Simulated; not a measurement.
Entries from a set of simulations; values are calculated unless marked as measured.

**How Rh (Rhodium, Fm-3m) expands on warming**

It takes space group Fm-3m (No. 225, cubic). Conventional cell: a = 3.780 Å, b = 3.780 Å, c = 3.780 Å, α = 90.00°, β = 90.00°, γ = 90.00°. Nearest to Rh lie 12 Rh at 2.67 Å.

| Quantity | Value |
| --- | --- |
| method | DFT PBEsol, scalar-relativistic, plane waves, PAW |
| program | unnamed code |
| settings of one run | cutoff 487.2 eV, 20×20×20 k-mesh, Methfessel-Paxton occupations, smearing width 0.2 eV, search for lower states off, highest temperature 1200 K, menu sort converge, 4×4×4 q-mesh, PAW set soft 2 |
| cost | 8 runs, 27 min in all on 8 threads of Arm Neoverse V1, shared host (the runs of this entry) |
| notes | The database entry behind the starting cell differs from later determinations by our own check (an axis about 0.2 % short against later determinations). The program’s warnings: thermal expansion settings. C_P at room temperature is 99 % of the classical 3R an atom. In this metal the study includes the electrons’ free energy, which adds a term that grows with temperature, so the heat capacities need not level off at 3R. |
| settings of these figures | PBEsol, 487.2 eV, k 20×20×20, q 4×4×4 |
| volume expansion coefficient at 298 K | 24.24 1e-6/K |
| C_P at 298 K | 24.72 J/mol-atom/K |
| entropy at 298 K | 31.54 J/mol-atom/K |
| isothermal bulk modulus at 298 K | 283.1 GPa |
| Grüneisen parameter at 298 K | 2.312 |
| volume at 298 K | 13.61 Å³/atom |
| principal linear expansion coefficients at 298 K | 8.081, 8.081, 8.081 1e-6/K |

Near room temperature Rhodium expands by 24.2 × 10⁻⁶/K in volume by PBEsol, with C_P = 24.7 J/(mol K) per mole of atoms and B_T = 283 GPa. The q-mesh is coarse, and the expansion can converge slowly with it.

[Hosts, paths, dates, database ids (printed as entryN), source tags and the programs' standing remarks are cut or masked in the printed files.]

[A step with changed settings may run another functional than the one named; its input shows which.]
